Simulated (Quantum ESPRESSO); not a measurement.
# Bands by layer and vacuum level of bilayer P, part 4 of 5

How far below the vacuum do the levels of bilayer P lie, and where along the normal do they sit?

Quantum ESPRESSO 7.5; DFT, PBEsol, plane waves, ultrasoft GBRV pseudopotentials, scalar-relativistic.

So far: Starting point; Relaxing the atoms; Self-consistent run; Planar potential and vacuum level; Projected DOS and spectra.

### Step 5. Projected DOS and spectra (continued)

The intensity has structure finer than the step of the table below, so its rows give means over 1 eV, whole bins alone (the curve runs from -16.3 to 1.47 eV). Peaks (eV: height): P K-beta -3.9: 100.0; P K-beta, E along x -3.8: 112; P K-beta, E along y -10.3: 30.9, -5.8: 97.3, -4.0: 98.0; P K-beta, E along z -1.9: 144; P L2,3 -13.0: 99.8, -10.0: 96.6, -1.8: 37.3.

Shapes are the site's partial DOS without matrix elements, which overweights lines from ligand s bands. The intensity by emission energy less the core level's binding energy, zero at the Fermi level; means over each step; values in % of the unpolarised maximum:

```
emission energy less the core level's binding energy (eV)  P K-beta  P K-beta, E along x  P K-beta, E along y  P K-beta, E along z  P L2,3
                                                      -15      9.83                 10.7                 9.78                 9.05    59.5
                                                      -14      13.9                 15.4                 15.3                 10.9    75.4
                                                      -13      15.9                 15.3                 19.9                 12.5    92.8
                                                      -12      12.1                 9.80                 17.1                 9.43    48.8
                                                      -11      15.5                 12.6                 22.2                 11.8    42.9
                                                      -10      26.0                 26.6                 27.6                 23.9    88.2
                                                       -9      22.4                 24.2                 21.2                 21.7    52.7
                                                       -8      22.1                 23.2                 19.7                 23.4    27.9
                                                       -7      46.0                 45.0                 49.9                 43.0    22.7
                                                       -6      81.1                 80.4                 92.4                 70.6    23.0
                                                       -5      83.2                 85.6                 86.2                 77.7    30.1
                                                       -4      96.1                  106                 93.3                 89.0    27.7
                                                       -3      89.5                 95.3                 72.7                  101    24.1
                                                       -2      87.2                 86.4                 41.1                  134    34.2
                                                       -1      44.4                 46.1                 14.2                 72.6    13.7
                                                        0      11.8                 11.1                 4.81                 18.6    1.69
```

Recipe: projected DOS times atomic cross section and asymmetry factor (linear light, 0° from the polarisation), occupied states only, Fermi edge at 300 K, a Lorentzian width of 0.05 eV growing by 0.03 eV per eV of binding energy, and a resolution of 0.6 eV. Each atom is damped by exp[−depth/(λ cos θ)], θ = 30° from the normal, λ from the universal curve. Curves are cut 10 eV under the photon energy, above any shell that the free atom's threshold puts out of reach, or at the lower edge of the window: 11.2 eV at 21.2 eV, 16.4 eV at 60 eV, 16.4 eV at 150 eV, 16.4 eV at 1486.7 eV and 16.4 eV at 8047.8 eV. Matrix elements of the solid and inelastic losses aren't modelled, nor non-dipole terms, which matter above 3 keV.

Share of each shell in the spectrum's area (%), by photon energy:

```csv
shell,21.2 eV,60 eV,150 eV,1486.7 eV,8047.8 eV
P 3s,5.8,41.5,36.8,77.0,96.0
P 3p,94.2,58.5,63.2,23.0,4.0
```

Cross sections used, in Mb an electron:

| shell | 21.2 eV | 60 eV | 150 eV | 1486.7 eV | 8047.8 eV |
| --- | --- | --- | --- | --- | --- |
| P 3s | 0.075 | 0.18 | 0.054 | 7.5e-4 | 1.1e-5 |
| P 3p | 0.40 | 0.17 | 0.052 | 1.6e-4 | 4.8e-7 |

The DOS rests on a finite mesh, so a small value at the Fermi level is uncertain. At the Fermi level the DOS is 0.74 states/eV a cell, and on the broadened curves P 3p holds 85 % of the total there.

### Step 6. Bands by layer

The bands are solved at chosen points on the fixed potential, and their plane-wave coefficients give each state's share by layer.

bands.in reads:

```
&control
  calculation = 'bands'
  prefix = 'pes'
  outdir = './tmp'
  pseudo_dir = './pp'
  verbosity = 'high'
/
&system
  ibrav = 0
  nat = 8
  ntyp = 1
  ecutwfc = 40.0
  ecutrho = 200.0
  occupations = 'smearing'
  nbnd = 30
  smearing = 'fd'
  degauss = 0.00147
/
&electrons
  conv_thr = 4.8e-08
  mixing_beta = 0.3
  electron_maxstep = 120
  mixing_mode = 'local-TF'
  diago_full_acc = .true.
/
ATOMIC_SPECIES
P 30.9738 p_pbesol_v1.5.uspp.F.UPF
CELL_PARAMETERS angstrom
 4.379300180 0.000000000 0.000000000
 0.000000000 3.316400230 0.000000000
 0.000000000 0.000000000 22.372767320
ATOMIC_POSITIONS crystal
P 0.418927060 0.500000000 0.656838860
P 0.081072940 0.000000000 0.656838860
P 0.920408010 0.000000000 0.561901970
P 0.579591990 0.500000000 0.561901970
P 0.420408010 0.000000000 0.438098030
P 0.079591990 0.500000000 0.438098030
P 0.918927060 0.500000000 0.343161140
P 0.581072940 0.000000000 0.343161140
K_POINTS crystal
48
 0.50000000 0.00000000 0.00000000 1
 0.45000000 0.00000000 0.00000000 1
 0.40000000 0.00000000 0.00000000 1
 0.35000000 0.00000000 0.00000000 1
 0.30000000 0.00000000 0.00000000 1
 0.25000000 0.00000000 0.00000000 1
 ! [... 40 more points ...]
 0.50000000 0.07142857 0.00000000 1
 0.50000000 0.03571429 0.00000000 1
```

On the command line:

```sh
$ OMP_NUM_THREADS=1 mpirun -n 4 pw.x -nk 4 -in bands.in > bands.out
```

The log of the run:

```text
[banner, memory and clock lines left out]
Program PWSCF v.7.5 starts

          URL

     Atomic positions and unit cell read from directory:
     ./tmp/pes.save/

     Message from routine setup:
     using ibrav=0 with symmetry is DISCOURAGED, use correct ibrav instead

     G-vector sticks info

     bravais-lattice index     =            0
     lattice parameter (alat)  =       8.2757  a.u.
     unit-cell volume          =    2192.7441 (a.u.)^3
     number of atoms/cell      =            8
     number of atomic types    =            1
     number of electrons       =        40.00
     number of Kohn-Sham states=           30
     kinetic-energy cutoff     =      40.0000  Ry
     charge density cutoff     =     200.0000  Ry
     Exchange-correlation= SLA  PW   PSX  PSC
                           (   1   4  10   8   0   0   0)

     celldm(1)=   8.275678  celldm(2)=   0.000000  celldm(3)=   0.000000
     celldm(4)=   0.000000  celldm(5)=   0.000000  celldm(6)=   0.000000

     crystal axes: (cart. coord. in units of alat)
               a(1) = (   1.000000   0.000000   0.000000 )
               a(2) = (   0.000000   0.757290   0.000000 )
               a(3) = (   0.000000   0.000000   5.108754 )

     reciprocal axes: (cart. coord. in units 2 pi/alat)
               b(1) = (  1.000000  0.000000  0.000000 )
               b(2) = (  0.000000  1.320498  0.000000 )
               b(3) = (  0.000000  0.000000  0.195742 )

     PseudoPot. # 1 for P  read from file:
     ./pp/p_pbesol_v1.5.uspp.F.UPF
     Pseudo is Ultrasoft + core correction, Zval =  5.0
     Generated by new atomic code, or converted to UPF format
     Using radial grid of  903 points,  6 beta functions with:
                l(1) =   0
                l(2) =   0
                l(3) =   1
                l(4) =   1
                l(5) =   2
                l(6) =   2
     Q(r) pseudized with  8 coefficients,  rinner =    1.300   1.300   1.300
                                                       1.300   1.300

     atomic species   valence    mass     pseudopotential
     P                 5.00    30.97380     P ( 1.00)

      8 Sym. Ops., with inversion, found ( 6 have fractional translation)

                                    s                        frac. trans.

      isym =  1     identity

 cryst.   s( 1) = (     1          0          0      )
                  (     0          1          0      )
                  (     0          0          1      )

 cart.    s( 1) = (  1.0000000  0.0000000  0.0000000 )
                  (  0.0000000  1.0000000  0.0000000 )
                  (  0.0000000  0.0000000  1.0000000 )

      isym =  2     180 deg rotation - cart. axis [0,0,1]

 cryst.   s( 2) = (    -1          0          0      )    f =(  0.5000000 )
                  (     0         -1          0      )       (  0.5000000 )
                  (     0          0          1      )       (  0.0000000 )

 cart.    s( 2) = ( -1.0000000  0.0000000  0.0000000 )    f =(  0.5000000 )
                  (  0.0000000 -1.0000000  0.0000000 )       (  0.3786450 )
                  (  0.0000000  0.0000000  1.0000000 )       (  0.0000000 )

      isym =  3     180 deg rotation - cart. axis [0,1,0]

 cryst.   s( 3) = (    -1          0          0      )    f =(  0.0000000 )
                  (     0          1          0      )       (  0.5000000 )
                  (     0          0         -1      )       ( -0.0000000 )

 cart.    s( 3) = ( -1.0000000  0.0000000  0.0000000 )    f =(  0.0000000 )
                  (  0.0000000  1.0000000  0.0000000 )       (  0.3786450 )
                  (  0.0000000  0.0000000 -1.0000000 )       ( -0.0000000 )

      isym =  4     180 deg rotation - cart. axis [1,0,0]

 cryst.   s( 4) = (     1          0          0      )    f =( -0.5000000 )
                  (     0         -1          0      )       (  0.0000000 )
                  (     0          0         -1      )       ( -0.0000000 )

 cart.    s( 4) = (  1.0000000  0.0000000  0.0000000 )    f =( -0.5000000 )
                  (  0.0000000 -1.0000000  0.0000000 )       (  0.0000000 )
                  (  0.0000000  0.0000000 -1.0000000 )       ( -0.0000000 )

      isym =  5     inversion

 cryst.   s( 5) = (    -1          0          0      )    f =(  0.0000000 )
                  (     0         -1          0      )       (  0.5000000 )
                  (     0          0         -1      )       ( -0.0000000 )

 cart.    s( 5) = ( -1.0000000  0.0000000  0.0000000 )    f =(  0.0000000 )
                  (  0.0000000 -1.0000000  0.0000000 )       (  0.3786450 )
                  (  0.0000000  0.0000000 -1.0000000 )       ( -0.0000000 )

      isym =  6     inv. 180 deg rotation - cart. axis [0,0,1]

 cryst.   s( 6) = (     1          0          0      )    f =( -0.5000000 )
                  (     0          1          0      )       (  0.0000000 )
                  (     0          0         -1      )       ( -0.0000000 )

 cart.    s( 6) = (  1.0000000  0.0000000  0.0000000 )    f =( -0.5000000 )
                  (  0.0000000  1.0000000  0.0000000 )       (  0.0000000 )
                  (  0.0000000  0.0000000 -1.0000000 )       ( -0.0000000 )

      isym =  7     inv. 180 deg rotation - cart. axis [0,1,0]

 cryst.   s( 7) = (     1          0          0      )
                  (     0         -1          0      )
                  (     0          0          1      )

 cart.    s( 7) = (  1.0000000  0.0000000  0.0000000 )
                  (  0.0000000 -1.0000000  0.0000000 )
                  (  0.0000000  0.0000000  1.0000000 )

      isym =  8     inv. 180 deg rotation - cart. axis [1,0,0]

 cryst.   s( 8) = (    -1          0          0      )    f =(  0.5000000 )
                  (     0          1          0      )       (  0.5000000 )
                  (     0          0          1      )       (  0.0000000 )

 cart.    s( 8) = ( -1.0000000  0.0000000  0.0000000 )    f =(  0.5000000 )
                  (  0.0000000  1.0000000  0.0000000 )       (  0.3786450 )
                  (  0.0000000  0.0000000  1.0000000 )       (  0.0000000 )

   Cartesian axes

     site n.     atom                  positions (alat units)
         1        P      tau(   1) = (   0.4189271   0.3786450   3.3556282  )
         2        P      tau(   2) = (   0.0810729   0.0000000   3.3556282  )
         3        P      tau(   3) = (   0.9204080   0.0000000   2.8706189  )
         4        P      tau(   4) = (   0.5795920   0.3786450   2.8706189  )
         5        P      tau(   5) = (   0.4204080   0.0000000   2.2381351  )
         6        P      tau(   6) = (   0.0795920   0.3786450   2.2381351  )
         7        P      tau(   7) = (   0.9189271   0.3786450   1.7531258  )
[...]
k(   15) = (   0.0000000   0.1886426   0.0000000), wk =   0.0416667
        k(   16) = (   0.0000000   0.2358032   0.0000000), wk =   0.0416667
[...]
cryst. coord.
[...]
k(   41) = (   0.5000000   0.2857143   0.0000000), wk =   0.0416667
        k(   42) = (   0.5000000   0.2500000   0.0000000), wk =   0.0416667
        k(   43) = (   0.5000000   0.2142857   0.0000000), wk =   0.0416667
        k(   44) = (   0.5000000   0.1785714   0.0000000), wk =   0.0416667
        k(   45) = (   0.5000000   0.1428571   0.0000000), wk =   0.0416667
        k(   46) = (   0.5000000   0.1071429   0.0000000), wk =   0.0416667
        k(   47) = (   0.5000000   0.0714286   0.0000000), wk =   0.0416667
        k(   48) = (   0.5000000   0.0357143   0.0000000), wk =   0.0416667

     Dense  grid:   104675 G-vectors     FFT dimensions: (  40,  30, 192)

     Smooth grid:    75031 G-vectors     FFT dimensions: (  36,  30, 180)

     Dynamical RAM for                 wfc:       4.29 MB

     Dynamical RAM for     wfc (w. buffer):       4.29 MB

     Dynamical RAM for           str. fact:       1.60 MB

     Dynamical RAM for           local pot:       0.00 MB

     Dynamical RAM for          nlocal pot:      20.58 MB

     Dynamical RAM for                qrad:       1.14 MB

     Dynamical RAM for          rho,v,vnew:      10.07 MB

     Dynamical RAM for           G-vectors:       6.56 MB

     Dynamical RAM for          h,s,v(r/c):       0.16 MB

     Dynamical RAM for          <psi|beta>:       0.07 MB

     Dynamical RAM for                 psi:       8.58 MB

     Dynamical RAM for                hpsi:       8.58 MB

     Dynamical RAM for                spsi:       8.58 MB

     Dynamical RAM for      wfcinit/wfcrot:       8.60 MB

     Dynamical RAM for           addusdens:      78.66 MB

     The potential is recalculated from file :
     ./tmp/pes.save/charge-density

     negative rho (up, down):  3.194E-04 0.000E+00
     Starting wfcs are   32 randomized atomic wfcs

     Band Structure Calculation
     Davidson diagonalization with overlap

     Computing kpt #:     1  of    12 on this pool

     Computing kpt #:     2  of    12 on this pool

     Computing kpt #:     3  of    12 on this pool

     Computing kpt #:     4  of    12 on this pool

     Computing kpt #:     5  of    12 on this pool

     Computing kpt #:     6  of    12 on this pool

     Computing kpt #:     7  of    12 on this pool

     Computing kpt #:     8  of    12 on this pool

     Computing kpt #:     9  of    12 on this pool

     Computing kpt #:    10  of    12 on this pool

     Computing kpt #:    11  of    12 on this pool

     Computing kpt #:    12  of    12 on this pool

     ethr =  1.20E-10,  avg # of iterations = 88.5

     End of band structure calculation

          k = 0.5000 0.0000 0.0000 (  9352 PWs)   bands (ev):

   -13.3857 -13.3857 -13.2622 -13.2622  -8.4362  -8.4362  -7.7161  -7.7161
    -3.3390  -3.3390  -2.0644  -2.0644  -2.0051  -2.0051  -1.7805  -1.7805
    -0.4574  -0.4574  -0.1170  -0.1170   2.5048   2.5048   2.6085   2.6085
     3.6711   3.6711   4.0508   4.0508   4.0909   4.0909

          k = 0.4500 0.0000 0.0000 (  9342 PWs)   bands (ev):

   -13.6206 -13.4700 -13.1354 -13.0571  -8.6402  -8.2035  -7.9351  -7.4436
    -3.6077  -3.0487  -2.2309  -2.1415  -2.0555  -1.8961  -1.8747  -1.5366
    -0.8363  -0.5310  -0.0599   0.2294   2.3833   2.5378   2.5522   2.6215
     3.5526   3.7774   3.8680   3.9904   4.2042   4.3014

          k = 0.4000 0.0000 0.0000 (  9360 PWs)   bands (ev):

   -13.8410 -13.6664 -12.8831 -12.8578  -8.7901  -8.2080  -7.8353  -7.1429
    -3.8465  -2.7596  -2.3919  -2.3170  -2.2771  -1.7543  -1.7332  -1.5638
    -0.9612  -0.9426   0.2495   0.4786   2.2606   2.4399   2.4444   2.6329
     3.4821   3.6309   3.7220   4.1479   4.3285   4.5609

          k = 0.3500 0.0000 0.0000 (  9356 PWs)   bands (ev):

   -14.0418 -13.8493 -12.6750 -12.6331  -8.8775  -8.3576  -7.5099  -6.8256
    -4.0485  -2.6956  -2.5426  -2.4075  -2.3655  -1.9511  -1.6486  -1.5806
    -1.3284  -0.7276   0.4150   0.5493   2.1985   2.3374   2.3513   2.5962
     3.3476   3.4670   3.6531   4.1511   4.4114   4.6796

          k = 0.3000 0.0000 0.0000 (  9369 PWs)   bands (ev):

   -14.2203 -14.0142 -12.5178 -12.3947  -8.8976  -8.4713  -7.1418  -6.5070
    -4.2043  -2.9498  -2.6796  -2.5283  -2.4000  -2.2360  -1.5607  -1.5497
    -1.4436  -0.4243   0.3659   0.4023   2.1203   2.3735   2.3782   2.5270
     3.0425   3.5063   3.6247   3.8197   4.7197   4.9086

          k = 0.2500 0.0000 0.0000 (  9389 PWs)   bands (ev):

   -14.3744 -14.1580 -12.3924 -12.1781  -8.8513  -8.5377  -6.7465  -6.2112
[...]
2.7399   3.4761   3.5937   3.6388   5.0590   5.1449

          k = 0.2000 0.0000 0.0000 (  9403 PWs)   bands (ev):

[...]
2.8095   3.1326   3.6878   3.7169   5.2582   5.4173

          k = 0.1500 0.0000 0.0000 (  9407 PWs)   bands (ev):

[...]
2.8827   3.0276   3.7581   3.8575   5.1745   5.3346

          k = 0.1000 0.0000 0.0000 (  9397 PWs)   bands (ev):

[...]
2.9949   3.2011   3.8310   3.9904   5.0622   5.2285

          k = 0.0500 0.0000 0.0000 (  9417 PWs)   bands (ev):

[...]
3.0610   3.3101   3.8860   4.0872   4.9861   5.1622

          k = 0.0000 0.0000 0.0000 (  9433 PWs)   bands (ev):

[...]
3.0827   3.3471   3.9065   4.1229   4.9597   5.1395

          k = 0.0000 0.0472 0.0000 (  9421 PWs)   bands (ev):

[...]
3.2101   3.4757   3.7982   4.0309   4.9808   5.1564

          k = 0.0000 0.0943 0.0000 (  9411 PWs)   bands (ev):

[...]
3.5196   3.5597   3.7825   3.8147   5.0355   5.2070

          k = 0.0000 0.1415 0.0000 (  9389 PWs)   bands (ev):

[...]
3.1776   3.4363   4.0459   4.2469   5.1076   5.2903

          k = 0.0000 0.1886 0.0000 (  9383 PWs)   bands (ev):

[...]
3.5336   3.8431   4.5016   4.5856   5.1033   5.4018

          k = 0.0000 0.2358 0.0000 (  9389 PWs)   bands (ev):

[...]
4.2986   4.4680   4.5133   4.6426   4.7483   5.3976

[...]
k = 0.5000 0.3773 0.0000 (  9344 PWs)   bands (ev):

[...]
4.2106   4.2106   4.6843   4.6843   5.9105   5.9105

          k = 0.5000 0.3301 0.0000 (  9330 PWs)   bands (ev):

[...]
4.1958   4.1958   4.8885   4.8885   5.8892   5.8892

          k = 0.5000 0.2830 0.0000 (  9322 PWs)   bands (ev):

[...]
4.1392   4.1392   5.0227   5.0227   5.6901   5.6901

          k = 0.5000 0.2358 0.0000 (  9340 PWs)   bands (ev):

[...]
3.9979   3.9979   4.9832   4.9832   5.2626   5.2626

          k = 0.5000 0.1886 0.0000 (  9348 PWs)   bands (ev):

[...]
3.7635   3.7635   4.5671   4.5671   4.8451   4.8451

          k = 0.5000 0.1415 0.0000 (  9364 PWs)   bands (ev):

[...]
-3.3841  -3.3841  -3.0700  -3.0700  -3.0373  -3.0373  -1.7010  -1.7010
    -0.1673  -0.1673  -0.0848  -0.0848   2.9258   2.9258   3.1737   3.1737
     3.6045   3.6045   4.1405   4.1405   4.5739   4.5739

          k = 0.5000 0.0943 0.0000 (  9368 PWs)   bands (ev):

   -13.3277 -13.3277 -13.2044 -13.2044  -8.3998  -8.3998  -7.6892  -7.6892
    -3.3173  -3.3173  -2.6492  -2.6492  -2.5679  -2.5679  -1.7243  -1.7243
    -0.2189  -0.2189  -0.0480  -0.0480   2.7323   2.7323   2.8981   2.8981
     3.6667   3.6667   3.9005   3.9005   4.3852   4.3852

          k = 0.5000 0.0472 0.0000 (  9354 PWs)   bands (ev):

   -13.3712 -13.3712 -13.2477 -13.2477  -8.4269  -8.4269  -7.7091  -7.7091
    -3.3317  -3.3317  -2.2424  -2.2424  -2.1765  -2.1765  -1.7535  -1.7535
    -0.3693  -0.3693  -0.0807  -0.0807   2.5680   2.5680   2.6829   2.6829
     3.6862   3.6862   3.9221   3.9221   4.2271   4.2271

     XML data file, pseudopotentials, collected wavefunctions

                                        0.00s GPU  (    1177 calls)
```

Wall time 86 s (4 MPI ranks of Intel Xeon 6975P-C (Granite Rapids), shared host); 5.7 min of CPU time.

(Continued in part 5 of 5.)

[Logs are printed without paths, hosts, clocks, repeated set-up lines and the standing remarks that a program may print on its own settings, such as how far it seeks lower states.]

[Hosts, paths, dates, database ids (printed as entryN), source tags and the programs' standing remarks are cut or masked in the printed files.]

[Maps of the electrostatic potential energy from the unnamed code leave out the sawtooth potential of an applied field or a dipole correction, so their vacuum need not be flat; work functions include it.]
